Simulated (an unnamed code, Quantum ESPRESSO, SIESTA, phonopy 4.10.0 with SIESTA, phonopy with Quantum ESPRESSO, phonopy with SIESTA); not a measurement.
# Zr (Zirconium): converging finite-displacement phonons, part 2 of 2

Wanted: convergence of finite-displacement phonons of Zr (Zirconium).

Quantum ESPRESSO 7.5; DFT PBE, scalar-relativistic, plane waves, JTH PAW pseudopotentials (first level; the others are named where they enter).

So far, highest optical zone-centre mode (no LO-TO term) (cm⁻¹): step 5 (force constants by phonopy, Quantum ESPRESSO PBE (own cell)) 154; step 7 (force constants by phonopy, smearing 0.1 eV) 178.

## (10) From forces to phonons, smearing 0.02 eV

Level of this step: DFT PBE, numerical atomic orbitals (DZ), PseudoDojo norm-conserving pseudopotentials converted to PSML (phonopy 4.10.0 with SIESTA).

phonons.py reads:

```python
import numpy as np
import phonopy

ph = phonopy.load('phonopy_disp.yaml', produce_fc=False, is_nac=False)
f = np.load('forces.npy')
ph.forces = f - f.mean(axis=1, keepdims=True)
ph.produce_force_constants()
ph.symmetrize_force_constants()
ph.run_qpoints([[0, 0, 0]])
print('THz', np.round(ph.qpoints.frequencies[0], 3))
ph.set_irreps([0, 0, 0], degeneracy_tolerance=0.05)
ph.show_irreps()
```

On the command line:

```console
$ python phonons.py
```

Output:

```text
THz [-0.     0.     0.     2.254  2.254  5.416]

-------------------------------
  Irreducible representations
-------------------------------
q-point: [0. 0. 0.]
Point group: 6/mmm
Point group at q-point: 6/mmm

Original rotation matrices:

     1         2         3         4         5         6
 --------  --------  --------  --------  --------  --------
  1  0  0  -1  0  0   1 -1  0  -1  1  0   0 -1  0   0  1  0
  0  1  0   0 -1  0   1  0  0  -1  0  0   1 -1  0  -1  1  0
  0  0  1   0  0 -1   0  0  1   0  0 -1   0  0  1   0  0 -1

     7         8         9        10        11        12
 --------  --------  --------  --------  --------  --------
[...]
13        14        15        16        17        18
 --------  --------  --------  --------  --------  --------
[...]
19        20        21        22        23        24
[...]
Transformation matrix:

 1.000  0.000  0.000
 0.000  1.000  0.000
 0.000  0.000  1.000

Rotation matrices after transformation matrix:

     E         i        C6        S3        C3        S6
[...]
C2        sgh       C3        S6        C6        S3
[...]
C2''       sgv       C2'       sgd      C2''       sgv
 --------  --------  --------  --------  --------  --------
[...]
C2'       sgd      C2''       sgv       C2'       sgd
 --------  --------  --------  --------  --------  --------
[...]
1  0  0  -1  0  0   1 -1  0  -1  1  0   0 -1  0   0  1  0
  0  0 -1   0  0  1   0  0 -1   0  0  1   0  0 -1   0  0  1

Character table:

  1 (  -0.000): Not found. Try adjusting tolerance value in IRREPS.
    ( 3,   0.0) ( 3, 180.0) ( 2,   0.0) ( 2, 180.0) ( 0,   0.0) ( 0,   0.0)
    ( 1, 180.0) ( 1,   0.0) ( 0,   0.0) ( 0,   0.0) ( 2,   0.0) ( 2, 180.0)
    ( 1, 180.0) ( 1,   0.0) ( 1, 180.0) ( 1,   0.0) ( 1, 180.0) ( 1,   0.0)
[...]
4 (   2.254): E2g
[...]
6 (   5.416): B1g
[...]
( 1, 180.0) ( 1, 180.0) ( 1,   0.0) ( 1,   0.0) ( 1, 180.0) ( 1, 180.0)
    ( 1,   0.0) ( 1,   0.0) ( 1, 180.0) ( 1, 180.0) ( 1,   0.0) ( 1,   0.0)
```

The highest optical mode goes from 154 cm⁻¹ in the first run to 181 cm⁻¹ in the same cell.

## (11) The two compared: Quantum ESPRESSO PBE JTH PAW 40 (own cell) and SIESTA PBE DZ, width 0.02 eV

Modes are paired by rank here, not by symmetry.

Worked out from the results:

```
root-mean-square difference : 16.05 cm⁻¹
largest difference          : 26.98 cm⁻¹
```

Mode numbers are those of the first run; the acoustic modes at Γ are left out. Frequencies side by side, by row:

| q (reciprocal lattice) | mode | Quantum ESPRESSO PBE JTH PAW 40 (own cell) (cm⁻¹) | SIESTA PBE DZ, width 0.02 eV (cm⁻¹) |
| --- | --- | --- | --- |
| 0 0 0 | 4 | 70.43 | 75.18 |
| 0 0 0 | 5 | 70.43 | 75.18 |
| 0 0 0 | 6 | 153.7 | 180.6 |

The largest difference on the solved modes is 27.0 cm⁻¹, 18 % of the first level's highest frequency, between 154 and 181 cm⁻¹ as paired by rank.

## (12) Displaced cells, smearing 0.05 eV

forces.py reads:

```python
import os
import numpy as np
from ase.io import read, write
from ase.units import Rydberg
from ase.calculators.siesta import Siesta
from ase.calculators.siesta.parameters import Species
from glob import glob

def calculator(label):
    return Siesta(label='siesta', directory=label, command='mpirun -n 4 siesta < PREFIX.fdf > PREFIX.out', xc='PBE', basis_set='DZ',
                  energy_shift=0.002 * Rydberg, mesh_cutoff=800 * Rydberg, spin='non-polarized', pseudo_path=os.path.abspath('pseudo'), symlink_pseudos=True,
                  species=[Species(symbol=e, basis_set='DZ', pseudopotential=e + '.psml') for e in ['Zr']],
                  fdf_arguments={'kgrid.MonkhorstPack': ['15 0 0 0.0', '0 15 0 0.0', '0 0 8 0.0'], 'SCF.DM.Tolerance': 1e-6, 'MaxSCFIterations': 200, 'SCF.MustConverge': True,
                                 'ElectronicTemperature': '0.05 eV', 'SCF.Mixer.Weight': 0.2, 'SCF.Mixer.History': 8, 'Diag.ParallelOverK': True,
                                 'Grid.CellSampling': ['0.5 0.5 0.0', '0.5 0.0 0.5', '0.0 0.5 0.5']})

forces = []
for name in sorted(glob('POSCAR-*')):
    atoms = read(name, format='vasp')
    atoms.calc = calculator(name.replace('POSCAR', 'disp'))
    forces.append(atoms.get_forces())
    print(name, 'energy', round(atoms.get_potential_energy(), 6), 'eV  largest force', round(float(abs(forces[-1]).max()), 5), 'eV/A', flush=True)
np.save('forces.npy', np.array(forces))
```

POSCAR reads:

```
Zr
 1.0000000000000000
     3.2301327639748676    0.0000000000000000    0.0000000000000000
    -1.6150663819874338    2.7973770311986796    0.0000000000000000
     0.0000000000000000    0.0000000000000000    5.1784470000000002
 Zr 
   2
Direct
  0.3333333333333333  0.6666666666666666  0.2500000000000000
  0.6666666666666666  0.3333333333333333  0.7500000000000000
```

displace.py reads:

```python
import phonopy
from phonopy.interface.calculator import read_crystal_structure, write_supercells_with_displacements

cell, info = read_crystal_structure('POSCAR', interface_mode='vasp')
ph = phonopy.Phonopy(cell, supercell_matrix=[1, 1, 1], primitive_matrix='P')
ph.generate_displacements(distance=0.02)
write_supercells_with_displacements('vasp', ph.supercell, ph.supercells_with_displacements)
ph.save('phonopy_disp.yaml')
print(len(ph.supercells_with_displacements), 'displaced supercells of', len(ph.supercell), 'atoms')
```

On the command line:

```console
$ python displace.py
$ python forces.py
```

Output:

```text
POSCAR-001 energy -2754.37176 eV  largest force 0.08984 eV/A
```

The largest force component is 0.090 eV/Å.

## (13) From forces to phonons, smearing 0.05 eV

phonons.py is that of step 10.

On the command line:

```console
$ python phonons.py
```

Output:

```text
THz [0.    0.    0.    2.173 2.173 5.326]

-------------------------------
  Irreducible representations
-------------------------------
q-point: [0. 0. 0.]
Point group: 6/mmm
Point group at q-point: 6/mmm

Original rotation matrices:

     1         2         3         4         5         6
 --------  --------  --------  --------  --------  --------
  1  0  0  -1  0  0   1 -1  0  -1  1  0   0 -1  0   0  1  0
  0  1  0   0 -1  0   1  0  0  -1  0  0   1 -1  0  -1  1  0
  0  0  1   0  0 -1   0  0  1   0  0 -1   0  0  1   0  0 -1

     7         8         9        10        11        12
 --------  --------  --------  --------  --------  --------
[...]
13        14        15        16        17        18
 --------  --------  --------  --------  --------  --------
[...]
19        20        21        22        23        24
[...]
Transformation matrix:

 1.000  0.000  0.000
 0.000  1.000  0.000
 0.000  0.000  1.000

Rotation matrices after transformation matrix:

     E         i        C6        S3        C3        S6
[...]
C2        sgh       C3        S6        C6        S3
[...]
C2''       sgv       C2'       sgd      C2''       sgv
 --------  --------  --------  --------  --------  --------
[...]
C2'       sgd      C2''       sgv       C2'       sgd
 --------  --------  --------  --------  --------  --------
[...]
1  0  0  -1  0  0   1 -1  0  -1  1  0   0 -1  0   0  1  0
  0  0 -1   0  0  1   0  0 -1   0  0  1   0  0 -1   0  0  1

Character table:

  1 (  -0.000): Not found. Try adjusting tolerance value in IRREPS.
    ( 3,   0.0) ( 3, 180.0) ( 2,   0.0) ( 2, 180.0) ( 0,   0.0) ( 0,   0.0)
    ( 1, 180.0) ( 1,   0.0) ( 0,   0.0) ( 0,   0.0) ( 2,   0.0) ( 2, 180.0)
    ( 1, 180.0) ( 1,   0.0) ( 1, 180.0) ( 1,   0.0) ( 1, 180.0) ( 1,   0.0)
[...]
4 (   2.173): E2g
[...]
6 (   5.326): B1g
[...]
( 1, 180.0) ( 1, 180.0) ( 1,   0.0) ( 1,   0.0) ( 1, 180.0) ( 1, 180.0)
    ( 1,   0.0) ( 1,   0.0) ( 1, 180.0) ( 1, 180.0) ( 1,   0.0) ( 1,   0.0)
```

The highest optical mode goes from 154 cm⁻¹ in the first run to 178 cm⁻¹ in the same cell.

## (14) The two compared: Quantum ESPRESSO PBE JTH PAW 40 (own cell) and SIESTA PBE DZ, width 0.05 eV

Modes are paired by rank here, not by symmetry.

Numbers from this step:

```yaml
root_mean_square_difference: 13.95 cm⁻¹
largest_difference: 23.99 cm⁻¹
```

Mode numbers are those of the first run; the acoustic modes at Γ are left out. Frequencies side by side, by row:

| q (reciprocal lattice) | mode | Quantum ESPRESSO PBE JTH PAW 40 (own cell) (cm⁻¹) | SIESTA PBE DZ, width 0.05 eV (cm⁻¹) |
| --- | --- | --- | --- |
| 0 0 0 | 4 | 70.43 | 72.48 |
| 0 0 0 | 5 | 70.43 | 72.48 |
| 0 0 0 | 6 | 153.7 | 177.7 |

The largest difference on the solved modes is 24.0 cm⁻¹, 16 % of the first level's highest frequency, between 154 and 178 cm⁻¹ as paired by rank.

## (15) Forces on displaced atoms, smearing 0.2 eV

forces.py: that of step 12 with these lines changed.

```diff
@@ -13,3 +13,3 @@
                   fdf_arguments={'kgrid.MonkhorstPack': ['15 0 0 0.0', '0 15 0 0.0', '0 0 8 0.0'], 'SCF.DM.Tolerance': 1e-6, 'MaxSCFIterations': 200, 'SCF.MustConverge': True,
-                                 'ElectronicTemperature': '0.05 eV', 'SCF.Mixer.Weight': 0.2, 'SCF.Mixer.History': 8, 'Diag.ParallelOverK': True,
+                                 'ElectronicTemperature': '0.2 eV', 'SCF.Mixer.Weight': 0.2, 'SCF.Mixer.History': 8, 'Diag.ParallelOverK': True,
                                  'Grid.CellSampling': ['0.5 0.5 0.0', '0.5 0.0 0.5', '0.0 0.5 0.5']})
```

POSCAR is that of step 12.

displace.py is that of step 12.

On the command line:

```console
$ python displace.py
$ python forces.py
```

Output:

```text
POSCAR-001 energy -2754.208655 eV  largest force 0.09425 eV/A
```

The largest force component is 0.094 eV/Å.

## (16) Force constants by phonopy, smearing 0.2 eV

phonons.py is that of step 13.

On the command line:

```console
$ python phonons.py
```

Output:

```text
THz [0.    0.    0.    1.701 1.701 5.455]

-------------------------------
  Irreducible representations
-------------------------------
q-point: [0. 0. 0.]
Point group: 6/mmm
Point group at q-point: 6/mmm

Original rotation matrices:

     1         2         3         4         5         6
 --------  --------  --------  --------  --------  --------
  1  0  0  -1  0  0   1 -1  0  -1  1  0   0 -1  0   0  1  0
  0  1  0   0 -1  0   1  0  0  -1  0  0   1 -1  0  -1  1  0
  0  0  1   0  0 -1   0  0  1   0  0 -1   0  0  1   0  0 -1

     7         8         9        10        11        12
 --------  --------  --------  --------  --------  --------
[...]
13        14        15        16        17        18
 --------  --------  --------  --------  --------  --------
[...]
19        20        21        22        23        24
[...]
Transformation matrix:

 1.000  0.000  0.000
 0.000  1.000  0.000
 0.000  0.000  1.000

Rotation matrices after transformation matrix:

     E         i        C6        S3        C3        S6
[...]
C2        sgh       C3        S6        C6        S3
[...]
C2''       sgv       C2'       sgd      C2''       sgv
 --------  --------  --------  --------  --------  --------
[...]
C2'       sgd      C2''       sgv       C2'       sgd
 --------  --------  --------  --------  --------  --------
[...]
1  0  0  -1  0  0   1 -1  0  -1  1  0   0 -1  0   0  1  0
  0  0 -1   0  0  1   0  0 -1   0  0  1   0  0 -1   0  0  1

Character table:

  1 (   0.000): Not found. Try adjusting tolerance value in IRREPS.
    ( 3,   0.0) ( 3, 180.0) ( 2,   0.0) ( 2, 180.0) ( 0,   0.0) ( 0,   0.0)
    ( 1, 180.0) ( 1,   0.0) ( 0,   0.0) ( 0,   0.0) ( 2,   0.0) ( 2, 180.0)
    ( 1, 180.0) ( 1,   0.0) ( 1, 180.0) ( 1,   0.0) ( 1, 180.0) ( 1,   0.0)
[...]
4 (   1.701): E2g
[...]
6 (   5.455): B1g
[...]
( 1, 180.0) ( 1, 180.0) ( 1,   0.0) ( 1,   0.0) ( 1, 180.0) ( 1, 180.0)
    ( 1,   0.0) ( 1,   0.0) ( 1, 180.0) ( 1, 180.0) ( 1,   0.0) ( 1,   0.0)
```

The highest optical mode goes from 154 cm⁻¹ in the first run to 182 cm⁻¹ in the same cell.

## (17) Side by side: Quantum ESPRESSO PBE JTH PAW 40 (own cell) and SIESTA PBE DZ, width 0.2 eV

Modes are paired by rank here, not by symmetry.

Worked out from the results:

* root-mean-square difference: 19.8 cm⁻¹
* largest difference: 28.31 cm⁻¹

Mode numbers are those of the first run; the acoustic modes at Γ are left out. Frequencies side by side, by row:

| q (reciprocal lattice) | mode | Quantum ESPRESSO PBE JTH PAW 40 (own cell) (cm⁻¹) | SIESTA PBE DZ, width 0.2 eV (cm⁻¹) |
| --- | --- | --- | --- |
| 0 0 0 | 4 | 70.43 | 56.74 |
| 0 0 0 | 5 | 70.43 | 56.74 |
| 0 0 0 | 6 | 153.7 | 182 |

The largest difference on the solved modes is 28.3 cm⁻¹, 18 % of the first level's highest frequency, between 154 and 182 cm⁻¹ as paired by rank.

## (18) Displaced cells, smearing 0.4 eV

forces.py: that of step 15 with these lines changed.

```diff
@@ -13,3 +13,3 @@
                   fdf_arguments={'kgrid.MonkhorstPack': ['15 0 0 0.0', '0 15 0 0.0', '0 0 8 0.0'], 'SCF.DM.Tolerance': 1e-6, 'MaxSCFIterations': 200, 'SCF.MustConverge': True,
-                                 'ElectronicTemperature': '0.2 eV', 'SCF.Mixer.Weight': 0.2, 'SCF.Mixer.History': 8, 'Diag.ParallelOverK': True,
+                                 'ElectronicTemperature': '0.4 eV', 'SCF.Mixer.Weight': 0.2, 'SCF.Mixer.History': 8, 'Diag.ParallelOverK': True,
                                  'Grid.CellSampling': ['0.5 0.5 0.0', '0.5 0.0 0.5', '0.0 0.5 0.5']})
```

POSCAR is that of step 15.

displace.py is that of step 15.

On the command line:

```console
$ python displace.py
$ python forces.py
```

Output:

```text
POSCAR-001 energy -2753.637039 eV  largest force 0.10652 eV/A
```

The largest force component is 0.11 eV/Å.

## (19) Force constants by phonopy, smearing 0.4 eV

phonons.py is that of step 16.

On the command line:

```console
$ python phonons.py
```

Output:

```text
THz [0.    0.    0.    1.287 1.287 5.799]

-------------------------------
  Irreducible representations
-------------------------------
q-point: [0. 0. 0.]
Point group: 6/mmm
Point group at q-point: 6/mmm

Original rotation matrices:

     1         2         3         4         5         6
 --------  --------  --------  --------  --------  --------
  1  0  0  -1  0  0   1 -1  0  -1  1  0   0 -1  0   0  1  0
  0  1  0   0 -1  0   1  0  0  -1  0  0   1 -1  0  -1  1  0
  0  0  1   0  0 -1   0  0  1   0  0 -1   0  0  1   0  0 -1

     7         8         9        10        11        12
 --------  --------  --------  --------  --------  --------
[...]
13        14        15        16        17        18
 --------  --------  --------  --------  --------  --------
[...]
19        20        21        22        23        24
[...]
Transformation matrix:

 1.000  0.000  0.000
 0.000  1.000  0.000
 0.000  0.000  1.000

Rotation matrices after transformation matrix:

     E         i        C6        S3        C3        S6
[...]
C2        sgh       C3        S6        C6        S3
[...]
C2''       sgv       C2'       sgd      C2''       sgv
 --------  --------  --------  --------  --------  --------
[...]
C2'       sgd      C2''       sgv       C2'       sgd
 --------  --------  --------  --------  --------  --------
[...]
1  0  0  -1  0  0   1 -1  0  -1  1  0   0 -1  0   0  1  0
  0  0 -1   0  0  1   0  0 -1   0  0  1   0  0 -1   0  0  1

Character table:

  1 (   0.000): Not found. Try adjusting tolerance value in IRREPS.
    ( 3,   0.0) ( 3, 180.0) ( 2,   0.0) ( 2, 180.0) ( 0,   0.0) ( 0,   0.0)
    ( 1, 180.0) ( 1,   0.0) ( 0,   0.0) ( 0,   0.0) ( 2,   0.0) ( 2, 180.0)
    ( 1, 180.0) ( 1,   0.0) ( 1, 180.0) ( 1,   0.0) ( 1, 180.0) ( 1,   0.0)
[...]
4 (   1.287): E2g
[...]
6 (   5.799): B1g
[...]
( 1, 180.0) ( 1, 180.0) ( 1,   0.0) ( 1,   0.0) ( 1, 180.0) ( 1, 180.0)
    ( 1,   0.0) ( 1,   0.0) ( 1, 180.0) ( 1, 180.0) ( 1,   0.0) ( 1,   0.0)
```

The highest optical mode goes from 154 cm⁻¹ in the first run to 193 cm⁻¹ in the same cell.

## (20) Side by side: Quantum ESPRESSO PBE JTH PAW 40 (own cell) and SIESTA PBE DZ, width 0.4 eV

Modes are paired by rank here, not by symmetry.

Numbers from this step:

```
root-mean-square difference : 32.12 cm⁻¹
largest difference          : 39.79 cm⁻¹
```

Mode numbers are those of the first run; the acoustic modes at Γ are left out. Frequencies side by side, by row:

| q (reciprocal lattice) | mode | Quantum ESPRESSO PBE JTH PAW 40 (own cell) (cm⁻¹) | SIESTA PBE DZ, width 0.4 eV (cm⁻¹) |
| --- | --- | --- | --- |
| 0 0 0 | 4 | 70.43 | 42.93 |
| 0 0 0 | 5 | 70.43 | 42.93 |
| 0 0 0 | 6 | 153.7 | 193.4 |

The largest difference on the solved modes is 39.8 cm⁻¹, 26 % of the first level's highest frequency, between 154 and 193 cm⁻¹ as paired by rank.

## (21) The ladder

Results are set side by side.

Optical modes at the zone centre, no LO-TO term. Levels:

| level | volume (Å³/atom) | highest (cm⁻¹) | median (cm⁻¹) | lowest optical (cm⁻¹) | imaginary modes |
| --- | --- | --- | --- | --- | --- |
| Quantum ESPRESSO PBE JTH PAW 40 (own cell) | 23.4 | 153.7 | 70.4 | 70.4 | 0 |
| SIESTA PBE DZ, width 0.1 eV | 23.4 | 177.6 | 68.4 | 68.4 | 0 |
| SIESTA PBE DZ, width 0.02 eV | 23.4 | 180.6 | 75.2 | 75.2 | 0 |
| SIESTA PBE DZ, width 0.05 eV | 23.4 | 177.7 | 72.5 | 72.5 | 0 |
| SIESTA PBE DZ, width 0.2 eV | 23.4 | 182 | 56.7 | 56.7 | 0 |
| SIESTA PBE DZ, width 0.4 eV | 23.4 | 193.4 | 42.9 | 42.9 | 0 |

The highest mode spans 153.7 to 193.4 cm⁻¹ over the rows.

## (22) Results

| Item | Value |
| --- | --- |
| space group after relaxation | P6_3/mmc |
| highest and lowest optical mode, Quantum ESPRESSO PBE JTH PAW 40 (own cell) | 154 and 70 cm⁻¹ |
| highest and lowest optical mode, SIESTA PBE DZ, width 0.1 eV | 178 and 68 cm⁻¹ |
| highest and lowest optical mode, SIESTA PBE DZ, width 0.02 eV | 181 and 75 cm⁻¹ |
| highest and lowest optical mode, SIESTA PBE DZ, width 0.05 eV | 178 and 72 cm⁻¹ |
| highest and lowest optical mode, SIESTA PBE DZ, width 0.2 eV | 182 and 57 cm⁻¹ |
| highest and lowest optical mode, SIESTA PBE DZ, width 0.4 eV | 193 and 43 cm⁻¹ |
| highest optical zone-centre mode (no LO-TO term) (first level) | 153.7 cm⁻¹ |

**Reading.** No other member holds the modes within 2 cm⁻¹ of width 0.1 eV; the nearest moves one by 4.0 cm⁻¹, so the series doesn't show convergence. Against the plane-wave reference width 0.1 eV misses by 9.0 % of its highest frequency (root mean square), an offset that the series doesn't resolve (program, basis, potentials). With Quantum ESPRESSO PBE the optical modes of Zr (Zirconium) at the zone centre run from 70 to 154 cm⁻¹, so it is stable at Γ. No row of the table has an imaginary mode at the zone centre; other wavevectors were not solved. All members share one cell. These are harmonic frequencies at zero temperature: anharmonic shifts and linewidths and thermal expansion are left out. In a metal the frequencies hang on the k mesh and the smearing, most of all near Kohn anomalies.

[Host names and launcher messages were left out of these logs when they were recorded.]

[Logs are printed without paths, hosts, clocks, repeated set-up lines and the standing remarks that a program may print on its own settings, such as how far it seeks lower states.]

[Hosts, paths, dates, database ids (printed as entryN), source tags and the programs' standing remarks are cut or masked in the printed files.]
